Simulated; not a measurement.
Two G0W0 runs on CrPbO4 (Crocoite).

```
Cr Pb O
1.0
     6.79000    0.00000    0.00000
     0.00000    7.43000    0.00000
    -5.25866    0.00000    6.95337
Cr Pb O
4 4 16
Direct
  0.68275 0.16483 0.79874
  0.31725 0.66483 0.70126
  0.31725 0.83517 0.20126
  0.68275 0.33517 0.29874
  0.18714 0.13411 0.78424
  0.81286 0.63411 0.71576
  0.81286 0.86589 0.21576
  0.18714 0.36589 0.28424
  0.64943 0.09455 0.96235
  0.35057 0.59455 0.53765
  0.35057 0.90545 0.03765
  0.64943 0.40545 0.46235
  0.85494 0.34671 0.87543
  0.14506 0.84671 0.62457
  0.14506 0.65329 0.12457
  0.85494 0.15329 0.37543
  0.18282 0.51292 0.74548
  0.81718 0.01292 0.75452
  0.81718 0.48708 0.25452
  0.18282 0.98708 0.24548
  0.40381 0.21054 0.61067
  0.59619 0.71054 0.88933
  0.59619 0.78946 0.38933
  0.40381 0.28946 0.11067
```

Geometry: measured cell, ions relaxed with LDA. The runs that relaxed it are not among those shown. Spin-orbit coupling is left out unless a run names it. PAW set soft_2, made with PBE.

The first (start LDA, 2×2×2 mesh, 427 empty bands, screening to 66 eV, plasmon pole; 1 × NVIDIA GB200 (shared by 2 runs) with 24 threads of Arm Neoverse V2, shared host) gave, on its mesh: starting gap 1.79 eV, G0W0 gap 3.67 eV, RPA ε∞ (mean) 5.44, 8.6 s.

The second changes files from default PAW to hard PAW and frequency model from plasmon pole to contour deformation. What does it give?

It gave: starting gap 1.80 eV, G0W0 gap 3.44 eV, RPA ε∞ (mean) 5.44, 16 s. The G0W0 gap moves by −0.24 eV, +0.003 eV from the start and −0.24 eV from the correction. Σc changes by −0.04 eV at the valence top and −0.29 eV at the conduction bottom, and Σx − Vxc between them by +0.002 eV.

Limits: not at the basis limit; no spin polarisation; d states lean on the start; no spin-orbit coupling; coarse k mesh.

[Paths, hosts, dates, memory and timing lines, banners, echoed tables and standing remarks are left out of the program output.]

[Logs are printed without paths, hosts, clocks, repeated set-up lines and the standing remarks that a program may print on its own settings, such as how far it seeks lower states.]

[Runs of the session that timed out or met a known fault of the program may be left out.]

[Cells called generated may have been cut or substituted from an entry of the Crystallography Open Database or the Materials Project.]

[Hosts, paths, dates, database ids (printed as entryN), source tags and the programs' standing remarks are cut or masked in the printed files.]
